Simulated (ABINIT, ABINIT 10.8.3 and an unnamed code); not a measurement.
## Excitons of Sr2GaSbO6 (Fm-3m): kernels and approximations

Aim: the absorption spectrum of Sr2GaSbO6 (Fm-3m) with electron-hole interaction, and what each part of the kernel does.

Program: ABINIT 10.8.3 and the unnamed code. Level of theory: LDA and many-body steps on it, plane waves. Results are calculated unless marked as measured.

## Step 1: Set-up

The structure is cubic, space group Fm-3m (No. 225). Conventional cell: a = 7.977 Å, b = 7.977 Å, c = 7.977 Å, α = 90.00°, β = 90.00°, γ = 90.00°. Nearest to Sr lie 12 O at 2.82 Å. Ga has 6 O at 2.00 Å nearest. Sb has 6 O at 1.99 Å nearest. Nearest to O lie 1 Sb at 1.99 Å and 1 Ga at 2.00 Å and 4 Sr at 2.82 Å. Farther neighbours and most contacts between anions are not listed.

The cell and positions are those that the Materials Project relaxed with its own functionals (PBE, PBE+U or r2SCAN), kept fixed. Spin-orbit coupling is left out unless a step names it.

## Step 2: Empty states on the mesh, 2×2×2 mesh, 114 bands

This step: ABINIT 10.8.3; DFT, LDA, plane waves, norm-conserving pseudopotentials.

The sums over transitions need many empty states on a uniform mesh; this step solves for them.

Contents of run.abi:

```
acell 3*1.0 Angstrom
rprim 
  -0.000000000000 3.988719000000 3.988719000000
  3.988719000000 0.000000000000 3.988719000000
  3.988719000000 3.988719000000 0.000000000000
ntypat 4
znucl 38 31 51 8
natom 10
typat 1 1 2 3 4 4 4 4 4 4
xred 
  0.250000000000 0.250000000000 0.250000000000
  0.750000000000 0.750000000000 0.750000000000
  0.000000000000 0.000000000000 0.000000000000
  0.500000000000 0.500000000000 0.500000000000
  0.749888000000 0.250112000000 0.749888000000
  0.250112000000 0.250112000000 0.749888000000
  0.749888000000 0.749888000000 0.250112000000
  0.749888000000 0.250112000000 0.250112000000
  0.250112000000 0.749888000000 0.250112000000
  0.250112000000 0.749888000000 0.749888000000
pp_dirpath "pseudos"
pseudos "Sr.upf, Ga.upf, Sb.upf, O.upf"
ecut 36
ngkpt 2 2 2
nshiftk 1
shiftk 0 0 0
kptopt 1
chksymbreak 0
iscf -2
irdden 1
istwfk *1
nband 114
nbdbuf 10
tolwfr 1e-09
nstep 60
prtvol 0
indata_prefix "in"
outdata_prefix "out"
tmpdata_prefix "tmp"
```

On the command line:

```
OMP_NUM_THREADS=1 mpirun -n 4 abinit run.abi > log
```

Numbers of over 12 decimals in the logs are rounded to 6 here.

Log:

```text
.Version 10.8.3 of ABINIT. v10.8.2 released Aug 2026.

 Symmetries : space group Fm -3 m (#225); Bravais cF (face-center cubic)
[... echo of the input left out ...]
== DATASET  1 ==================================================================
-   mpi_nproc: 4, omp_nthreads: 1 (-1 if OMP is not activated)
-    --> not optimal distribution: autoparal keyword recommended in input file <--

--- !DatasetInfo
iteration_state: {dtset: 1, }
dimensions: {natom: 10, nkpt: 3, mband: 114, nsppol: 1, nspinor: 1, nspden: 1, mpw: 8904, }
cutoff_energies: {ecut:  36.0, pawecutdg:  -1.0, }
[...]
1.25849    1.25849    1.25849    1.27892    1.27892    1.27892    1.29366    1.29366
   1.32913    1.33564    1.33564    1.33564    1.33676    1.33676    1.34589    1.38072
   1.38173    1.38297
 prteigrs : prtvol=0 or 1, do not print more k-points.

== END DATASET(S) ==============================================================
================================================================================

 -outvars: echo values of variables after computation  --------
            nband         114
             nkpt           3
          spgroup         225
 [... the other variables as echoed above ...]

 Calculation completed.
```

It took 84 s on 4 MPI ranks of Arm Neoverse N1, shared host; peak memory 0.4 GiB; 5.6 min of CPU time.

This step gave:

```yaml
gap: 0.5546 eV
k_of_the_valence_top: 0, 0, 0
k_of_the_conduction_bottom: 0, 0, 0
least_direct_gap: 0.5546 eV
k_points_computed: 3
lowest_point_of_the_top_converged_band_above_the_valence_top: 29.35 eV
```

On this mesh the gap is 0.555 eV.

The density comes from a self-consistent run that is not shown.

## Step 3: Screening, 2×2×2 mesh, 104 bands, screening to 98 eV

The RPA dielectric matrix is built and inverted for each q.

This step: RPA screening on LDA, plane waves, norm-conserving pseudopotentials.

run.abi: that of step 2 with these lines changed.

```diff
@@ -28,10 +28,11 @@
 chksymbreak 0
-iscf -2
-irdden 1
 istwfk *1
-nband 114
-nbdbuf 10
-tolwfr 1e-09
-nstep 60
-prtvol 0
+occopt 1
+irdwfk 1
+optdriver 3
+nband 104
+ecuteps 3.6
+inclvkb 2
+awtr 1
+symchi 1
 indata_prefix "in"
```

Log:

```text
.Version 10.8.3 of ABINIT. v10.8.2 released Aug 2026.

 Symmetries : space group Fm -3 m (#225); Bravais cF (face-center cubic)
[... echo of the input left out ...]
== DATASET  1 ==================================================================
-   mpi_nproc: 4, omp_nthreads: 1 (-1 if OMP is not activated)

--- !DatasetInfo
iteration_state: {dtset: 1, }
dimensions: {natom: 10, nkpt: 3, mband: 104, nsppol: 1, nspinor: 1, nspden: 1, mpw: 8904, }
cutoff_energies: {ecut:  36.0, pawecutdg:  -1.0, }
[...]
--------------------------------------------------------------------------------
[... chi0 elements left out ...]
 For q-point:  0.000010 0.000020 0.000030
  dielectric constant =   9.5428
  dielectric constant without local fields =   9.9966

  Average fulfillment of the sum rule on Im[epsilon] for q-point    1 :     34.22  [%]
[... wings left out ...]
  q-point number  2        q = ( 0.500000, 0.000000, 0.000000) [r.l.u.]
--------------------------------------------------------------------------------
[... chi0 elements left out ...]
  Average fulfillment of the sum rule on Im[epsilon] for q-point    2 :     41.65  [%]

 [... 1 further q-points ...]
```

Wall time 59 s (4 MPI ranks); peak memory 1.5 GiB; 4 min of CPU time.

Numbers from this step:

- ε∞ with local fields, on this mesh, along the program's q direction: 9.543
- the same without local fields: 9.997
- plasma frequency: 30.21 eV
- plane waves in the screening matrix: 283

Local fields lower ε∞ by 5 %. On a Γ-centred mesh this coarse the value itself is usually too large, while a short band sum pulls it down.

## Step 4: Self-energy, 2×2×2 mesh, 104 bands, screening to 98 eV

The self-energy is evaluated for the states that the input lists, and the levels follow from it, in one-shot runs by the linearised quasiparticle equation.

This step: G0W0 on LDA, plane waves, norm-conserving pseudopotentials.

run.abi: that of step 3 with these lines changed.

```diff
@@ -31,8 +31,15 @@
 irdwfk 1
-optdriver 3
+optdriver 4
 nband 104
+gwcalctyp 0
+ecutsigx 36
+symsigma 1
+nkptgw 1
+kptgw 
+  0.0000000000 0.0000000000 0.0000000000
+bdgw 
+  40 45
 ecuteps 3.6
-inclvkb 2
-awtr 1
-symchi 1
+irdscr 1
+ppmodel 1
 indata_prefix "in"
```

Log:

```text
.Version 10.8.3 of ABINIT. v10.8.2 released Aug 2026.

 Symmetries : space group Fm -3 m (#225); Bravais cF (face-center cubic)
[... echo of the input left out ...]
== DATASET  1 ==================================================================
-   mpi_nproc: 4, omp_nthreads: 1 (-1 if OMP is not activated)

--- !DatasetInfo
iteration_state: {dtset: 1, }
dimensions: {natom: 10, nkpt: 3, mband: 104, nsppol: 1, nspinor: 1, nspden: 1, mpw: 8904, }
cutoff_energies: {ecut:  36.0, pawecutdg:  -1.0, }
[...]
43   6.410 -16.760 -12.416  -2.485   0.830  -0.205 -15.217   1.543   7.953
       44  11.121 -10.799  -5.229  -3.391   0.858  -0.165  -8.929   1.871  12.991
       45  11.121 -10.799  -5.229  -3.391   0.858  -0.165  -8.929   1.871  12.991

== END DATASET(S) ==============================================================
================================================================================

 -outvars: echo values of variables after computation  --------
           etotal      0.0000000000E+00
            nband         104
             nkpt           3
          spgroup         225
 [... the other variables as echoed above ...]

 Calculation completed.
```

Wall time 12 s (4 MPI ranks); peak memory 1.1 GiB; 47 s of CPU time.

This step gave:

* G0W0 gap on the points computed: 1.921 eV
* starting gap on the mesh: 0.5546 eV
* k of the valence top: 0, 0, 0
* k of the conduction bottom: 0, 0, 0
* least direct G0W0 gap on the computed points: 1.921 eV

The gap on the mesh goes from 0.55 eV to 1.92 eV, a correction of +1.37 eV.

The gap opens by 1.366 eV; the next steps shift the empty bands rigidly by 1.366 eV.

## Step 5: Excitons

Optical absorption needs the electron-hole interaction, solved here in a basis of vertical transitions on the mesh.

This step: Bethe-Salpeter equation on LDA with a scissors shift, plane waves, norm-conserving pseudopotentials.

run.abi: that of step 4 with these lines changed.

```diff
@@ -31,15 +31,17 @@
 irdwfk 1
-optdriver 4
-nband 104
-gwcalctyp 0
-ecutsigx 36
-symsigma 1
-nkptgw 1
-kptgw 
-  0.0000000000 0.0000000000 0.0000000000
-bdgw 
-  40 45
+optdriver 99
+bs_calctype 1
+mbpt_sciss 1.366 eV
+bs_loband 27
+nband 48
+bs_exchange_term 1
+bs_coulomb_term 11
+bs_coupling 0
+bs_algorithm 1
+bs_freq_mesh 0 8 0.05 eV
+zcut 0.15 eV
 ecuteps 3.6
+ecutwfn 18
+inclvkb 2
 irdscr 1
-ppmodel 1
 indata_prefix "in"
```

Log:

```text
.Version 10.8.3 of ABINIT. v10.8.2 released Aug 2026.

 Symmetries : space group Fm -3 m (#225); Bravais cF (face-center cubic)
[... echo of the input left out ...]
== DATASET  1 ==================================================================
-   mpi_nproc: 4, omp_nthreads: 1 (-1 if OMP is not activated)

--- !DatasetInfo
iteration_state: {dtset: 1, }
dimensions: {natom: 10, nkpt: 3, mband: 48, nsppol: 1, nspinor: 1, nspden: 1, mpw: 3142, }
cutoff_energies: {ecut:  18.0, pawecutdg:  -1.0, }
electrons: {nelect:   8.40000000E+01, charge:   0.00000000E+00, occopt:   1.00000000E+00, tsmear:   1.00000000E-02, }

 Exciton: Calculation of dielectric properties by solving the Bethe-Salpeter equation
 in frequency domain and reciprocal space on a transitions basis set.
 Based on a program developed by L. Reining, V. Olevano, F. Sottile,
 S. Albrecht, and G. Onida. Incorporated in ABINIT by M. Giantomassi.

.Using double precision arithmetic ; gwpc =  8

[... cell and pseudopotentials left out ...]
--------------------------------------------------------------------------------

 ==== K-mesh for the wavefunctions ====
 Number of points in the irreducible wedge :     3
[... list of points left out ...]
 Together with 48 symmetry operations and time-reversal symmetry
 yields     8 points in the full Brillouin Zone.

 ==== Q-mesh for the screening function ====
 Number of points in the irreducible wedge :     3
[... list of points left out ...]
 Together with 48 symmetry operations and time-reversal symmetry
 yields     8 points in the full Brillouin Zone.

 vcoul_init : cutoff-mode = AUXILIARY_FUNCTION
 q-points for optical limit:   1
     1)      0.000010    0.000020    0.000030
 setmesh: FFT mesh size selected  =    30x   30x   30
          total number of points  =        27000

 ==== Fundamental parameters for the solution of the Bethe-Salpeter equation: ====
 Algorithm: Direct diagonalization.
 Dimension of the v, W matrices,  npweps  = 283
 Cutoff for the wavefunctions,    npwwfn  = 3119
 Number of k-points in the IBZ,   nkibz   = 3
 Highest empty band included,     nband   = 48
 === Spin UP ===
 Number of resonant transitions          768
 Lowest occupied state                   27
 Highest occupied state                  42
 Lowest unoccupied state                 43
 Highest unoccupied state                48
 Minimum frequency [eV]           Emin    =   0.00
 Maximum frequency [eV]           Emax    =   8.00
 Frequency step [eV]              dE      =   0.05
 Lorentzian broadening [eV]       eta     =   0.15
 RPA L0 with KS energies and KS wavefunctions
 Scissors operator energy [eV] =          1.37
 Local fields effects (v term) included
 Excitonic effects (W term) included
 Full W_GG' included
 W is read from an external SCR file
 Resonant-only calculation (Hermitian case)

 Calculating epsilon_Macro(q-->0,w), along the following directions:
 q = (  1.385230  0.000000  0.000000) [r.l.u.]
 q = (  0.000000  1.385230  0.000000) [r.l.u.]
 q = (  0.000000  0.000000  1.385230) [r.l.u.]
 q = (  0.000000  1.199644  1.199644) [r.l.u.]
 q = (  1.199644  0.000000  1.199644) [r.l.u.]
 q = (  1.199644  1.199644  0.000000) [r.l.u.]
 Number of electrons calculated from density =   83.7111; Expected =   84.0000
 average of density, n =  0.097736
 r_s =    1.3467
 omega_plasma =   30.1567 [eV]

. Writing resonant excitonic Hamiltonian on file out_BSR; file size=   0.00 [Gb].
 Direct diagonalization of the resonant excitonic Hamiltonian, Matrix size= 768
. Using LAPACK sequential version.
 Excitonic eigenvalues in eV up to n=   32
   1.55122   1.55154   1.55206   2.35508   2.35520   2.35575   2.65449   2.65641
   2.67995   2.68014   2.68044   4.24034   4.24050   4.24061   4.97315   4.97378
   5.00535   5.25928   5.26162   5.26602   5.28670   5.30058   5.30527   5.31365
   5.31694   5.32562   5.35257   5.35482   5.35570   5.41026   5.41127   5.41145

 First excitonic eigenvalue=    1.55 [eV]
 Last  excitonic eigenvalue=   14.32 [eV]

 GW  direct gap       1.92  0.00 [eV]
 EXC direct gap       1.55  0.00 [eV]
 EXC binding energy   0.37  0.00 [eV]

 Excitonic eigenvalues up to the GW energy gap [eV]
  1 (  1.55  0.00)
  2 (  1.55  0.00)
  3 (  1.55  0.00)

 Macroscopic dielectric function:
 omega [eV] <KS_RPA_nlf>  <GW_RPA_nlf>  <BSE>
   0.0000   8.6236   0.0000   5.5381   0.0000   6.3549   0.0000
   0.0500   8.6306   0.0441   5.5391   0.0060   6.3566   0.0100
   0.1000   8.6517   0.0890   5.5420   0.0120   6.3615   0.0201
   0.1500   8.6872   0.1352   5.5470   0.0180   6.3698   0.0303
   0.2000   8.7377   0.1835   5.5539   0.0241   6.3814   0.0407
   0.2500   8.8038   0.2348   5.5629   0.0303   6.3965   0.0513
   0.3000   8.8865   0.2901   5.5739   0.0366   6.4151   0.0621
   0.3500   8.9872   0.3504   5.5870   0.0431   6.4373   0.0733
   0.4000   9.1074   0.4172   5.6023   0.0497   6.4632   0.0848
   0.4500   9.2493   0.4921   5.6198   0.0565   6.4929   0.0969

 Writing KS-RPA macroscopic dielectric function without local fields to file: out_RPA_NLF_MDF
 Writing GW-RPA macroscopic dielectric function without local fields to file: out_GW_NLF_MDF
 Writing EXC Macroscopic dielectric function to file: out_EXC_MDF

== END DATASET(S) ==============================================================
================================================================================

 -outvars: echo values of variables after computation  --------
           etotal      0.0000000000E+00
            nband          48
             nkpt           3
          spgroup         225
 [... the other variables as echoed above ...]

 Calculation completed.
```

Wall time 81 s (4 MPI ranks); peak memory 0.55 GiB; 5.4 min of CPU time.

Numbers from this step:

```yaml
direct_gap_of_the_transition_levels: 1.921 eV
transitions_in_the_window: 768
first_strong_exciton_over_a_fiftieth_of_the_strongest_listed: 2.355 eV
lowest_state: 1.551 eV
binding_of_the_lowest_state_below_the_direct_gap: 0.3698 eV
coulomb_term_of_one_mesh_cell: 0.4264 eV
```

The binding is 0.87 times the screened Coulomb term of one mesh cell (0.43 eV), so it is not shown settled.

The lowest state lies at 1.551 eV, 0.370 eV under the direct gap.

Lines within 3 meV are set at the lowest of them, and the highest group, which the list may cut short, is left out. Exciton lines, with heights relative to the strongest:

```tsv
position (eV)	lines merged	oscillator strength, relative
1.551	3	0.0
2.355	3	100
2.655	2	0.1
2.680	3	0.0
4.240	3	0.0
```

The ε₂ has structure finer than the step of the table below, so its rows give means over 0.2 eV, whole bins alone (the curve runs from 0 to 7.95 eV). Peaks (eV: height): BSE 2.35: 27.6, 5.30: 6.35, 6.25: 9.26; no electron-hole interaction 2.75: 24.7, 5.85: 6.17, 6.80: 8.99; Kohn-Sham, no shift 1.35: 24.7, 4.45: 6.17, 5.45: 8.92, 7.55: 10.1.

Mean over the three Cartesian directions of q; broadening 0.15 eV; transition window only. Limits: finite bands, cutoff and mesh; exchange with frozen shells missing; no spin-orbit coupling; coarse k mesh; exciton not shown settled in the k mesh. ε₂ against photon energy; means over each step:

```tsv
photon energy (eV)	BSE	no electron-hole interaction	Kohn-Sham, no shift
0.2	0.0409	0.0242	0.186
0.4	0.0852	0.0498	0.423
0.6	0.137	0.0787	0.806
0.8	0.203	0.113	1.59
1.0	0.294	0.157	3.74
1.2	0.429	0.215	12.1
1.4	0.649	0.297	21.2
1.6	1.05	0.422	7.90
1.8	1.93	0.632	2.78
2.0	4.44	1.03	1.36
2.2	14.3	1.91	0.810
2.4	23.0	4.54	0.551
2.6	8.25	14.8	0.415
2.8	2.99	19.6	0.341
3.0	1.50	6.49	0.305
3.2	0.909	2.46	0.297
3.4	0.629	1.27	0.316
3.6	0.481	0.788	0.373
3.8	0.402	0.553	0.499
4.0	0.366	0.427	0.807
4.2	0.364	0.358	1.81
4.4	0.400	0.325	4.98
4.6	0.500	0.319	3.88
4.8	0.746	0.342	1.78
5.0	1.50	0.405	1.83
5.2	4.27	0.548	3.98
5.4	4.86	0.914	8.34
5.6	2.08	2.19	6.56
5.8	1.79	5.37	3.73
6.0	3.48	3.31	3.14
6.2	8.16	1.69	2.66
6.4	5.40	2.00	3.53
6.6	3.44	4.75	3.91
6.8	3.06	8.55	2.79
7.0	4.12	5.95	1.84
7.2	3.35	3.50	2.46
7.4	4.40	3.08	5.92
7.6	4.68	2.75	9.37
7.8	2.84	3.61	6.37
```

## Step 6: Triplet (no exchange term)

run.abi: that of step 5 with these lines changed.

```diff
@@ -34,5 +34,5 @@
 mbpt_sciss 1.366 eV
-bs_loband 27
-nband 48
-bs_exchange_term 1
+bs_loband 29
+nband 44
+bs_exchange_term 0
 bs_coulomb_term 11
@@ -40,3 +40,3 @@
 bs_algorithm 1
-bs_freq_mesh 0 8 0.05 eV
+bs_freq_mesh 0 6 0.05 eV
 zcut 0.15 eV
```

Log:

```text
.Version 10.8.3 of ABINIT. v10.8.2 released Aug 2026.

 Symmetries : space group Fm -3 m (#225); Bravais cF (face-center cubic)
[... echo of the input left out ...]
== DATASET  1 ==================================================================
-   mpi_nproc: 4, omp_nthreads: 1 (-1 if OMP is not activated)

--- !DatasetInfo
iteration_state: {dtset: 1, }
dimensions: {natom: 10, nkpt: 3, mband: 44, nsppol: 1, nspinor: 1, nspden: 1, mpw: 3142, }
cutoff_energies: {ecut:  18.0, pawecutdg:  -1.0, }
electrons: {nelect:   8.40000000E+01, charge:   0.00000000E+00, occopt:   1.00000000E+00, tsmear:   1.00000000E-02, }

 Exciton: Calculation of dielectric properties by solving the Bethe-Salpeter equation
 in frequency domain and reciprocal space on a transitions basis set.
 Based on a program developed by L. Reining, V. Olevano, F. Sottile,
 S. Albrecht, and G. Onida. Incorporated in ABINIT by M. Giantomassi.

.Using double precision arithmetic ; gwpc =  8

[... cell and pseudopotentials left out ...]
--------------------------------------------------------------------------------

 ==== K-mesh for the wavefunctions ====
 Number of points in the irreducible wedge :     3
[... list of points left out ...]
 Together with 48 symmetry operations and time-reversal symmetry
 yields     8 points in the full Brillouin Zone.

 ==== Q-mesh for the screening function ====
 Number of points in the irreducible wedge :     3
[... list of points left out ...]
 Together with 48 symmetry operations and time-reversal symmetry
 yields     8 points in the full Brillouin Zone.

 vcoul_init : cutoff-mode = AUXILIARY_FUNCTION
 q-points for optical limit:   1
     1)      0.000010    0.000020    0.000030
 setmesh: FFT mesh size selected  =    30x   30x   30
[...]
q = (  1.199644  1.199644  0.000000) [r.l.u.]
 Number of electrons calculated from density =   83.7111; Expected =   84.0000
 average of density, n =  0.097736
 r_s =    1.3467
 omega_plasma =   30.1567 [eV]

. Writing resonant excitonic Hamiltonian on file out_BSR; file size=   0.00 [Gb].
 Direct diagonalization of the resonant excitonic Hamiltonian, Matrix size= 224
. Using LAPACK sequential version.
 Excitonic eigenvalues in eV up to n=   32
   1.50998   1.51030   1.51110   2.31327   2.31344   2.31380   2.62218   2.62490
   2.63552   2.63561   2.63618   4.20558   4.20588   4.20601   4.90191   4.90257
   4.93484   5.21026   5.21699   5.21889   5.21985   5.22247   5.22314   5.24881
   5.25753   5.28309   5.35298   5.35521   5.35597   5.40837   5.40939   5.40961

 First excitonic eigenvalue=    1.51 [eV]
 Last  excitonic eigenvalue=   12.92 [eV]

 GW  direct gap       1.92  0.00 [eV]
 EXC direct gap       1.51  0.00 [eV]
 EXC binding energy   0.41  0.00 [eV]

 Excitonic eigenvalues up to the GW energy gap [eV]
  1 (  1.51  0.00)
  2 (  1.51  0.00)
  3 (  1.51  0.00)

 Macroscopic dielectric function:
 omega [eV] <KS_RPA_nlf>  <GW_RPA_nlf>  <BSE>
   0.0000   7.4779   0.0000   4.5781   0.0000   5.3538   0.0000
   0.0500   7.4849   0.0438   4.5791   0.0058   5.3555   0.0103
   0.1000   7.5058   0.0882   4.5819   0.0116   5.3606   0.0207
[...]
0.4000   7.9579   0.4143   4.6401   0.0480   5.4649   0.0873
   0.4500   8.0987   0.4889   4.6570   0.0546   5.4955   0.0998

 Writing KS-RPA macroscopic dielectric function without local fields to file: out_RPA_NLF_MDF
 Writing GW-RPA macroscopic dielectric function without local fields to file: out_GW_NLF_MDF
 Writing EXC Macroscopic dielectric function to file: out_EXC_MDF

== END DATASET(S) ==============================================================
================================================================================

 -outvars: echo values of variables after computation  --------
           etotal      0.0000000000E+00
            nband          44
             nkpt           3
          spgroup         225
 [... the other variables as echoed above ...]

 Calculation completed.
```

It took 19 s on 4 MPI ranks; peak memory 0.49 GiB.

The lowest triplet lies at 1.510 eV; without spin-orbit coupling triplets are dark, so no spectrum is read.

[end of part 1 of 2]

[Paths, hosts, dates, memory and timing lines, banners, echoed tables and standing remarks are left out of the program output.]

[Logs are printed without paths, hosts, clocks, repeated set-up lines and the standing remarks that a program may print on its own settings, such as how far it seeks lower states.]

[Runs of the session that timed out or met a known fault of the program may be left out.]

[Hosts, paths, dates, database ids (printed as entryN), source tags and the programs' standing remarks are cut or masked in the printed files.]

[G0W0 gaps are taken among the corrected bands and points alone; a level outside them can change the order at an edge.]

[Where the unnamed code stands beside ABINIT at settings called matched, ABINIT's density can come from a denser mesh and the files from another edition; pairs whose starting gaps differed by over 0.03 eV were left out, so agreement reads better than it is.]
